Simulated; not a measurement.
# Calculated records

```
Li (Im-3m): phonon-mediated transition temperature
1.0
    -1.71714    1.71714    1.71714
     1.71714   -1.71714    1.71714
     1.71714    1.71714   -1.71714
Li
1
Direct
  0.00000 0.00000 0.00000
# method: DFT PBE, scalar-relativistic, plane waves, PAW
# program: unnamed code
# settings of one run: cutoff 420 eV, 16×16×16 k-mesh, Methfessel-Paxton occupations, smearing width 0.2 eV, 24×24×24 scattering mesh, 4×4×4 q-mesh
# cost: 10 runs, 3.7 min in all on 4 threads of Arm Neoverse V1, shared host (the runs of this entry)
# notes: In doubt: the program doubts the meshes or the phonons of the coupling sums (in some of the runs), which bears on λ, Tc and transport values. The program’s warnings: vibrations at or below zero. Rows over the melting point describe no crystal. By the run’s own test λ is not converged in the fine mesh: it moves by 13 % between the two finest, and by up to 18 % in the other runs. The run’s transport test calls it not converged in the mesh; ρ(300 K) moves by 3 % in the component that moves most. μ* is a typed number, phonons are harmonic, and spin fluctuations are left out; at μ* = 0.13 McMillan’s formula turns 1 % in λ into about 5.5 % in Tc.
# meshes: q 4×4×4, k 16×16×16, scattering 24×24×24
# coupling constant λ: 0.474
# log mean phonon energy ħω_log: 14.0 meV
# Allen–Dynes Tc at μ* = 0.1: 1.61 K
# Allen–Dynes Tc at μ* = 0.13: 0.915 K
# anisotropic Eliashberg Tc at μ* = 0.1: 1.72 K
# anisotropic Eliashberg Tc at μ* = 0.13: 1.07 K
```

[Logs are printed without paths, hosts, clocks, repeated set-up lines and the standing remarks that a program may print on its own settings, such as how far it seeks lower states.]

[Hosts, paths, dates, database ids (printed as entryN), source tags and the programs' standing remarks are cut or masked in the printed files.]
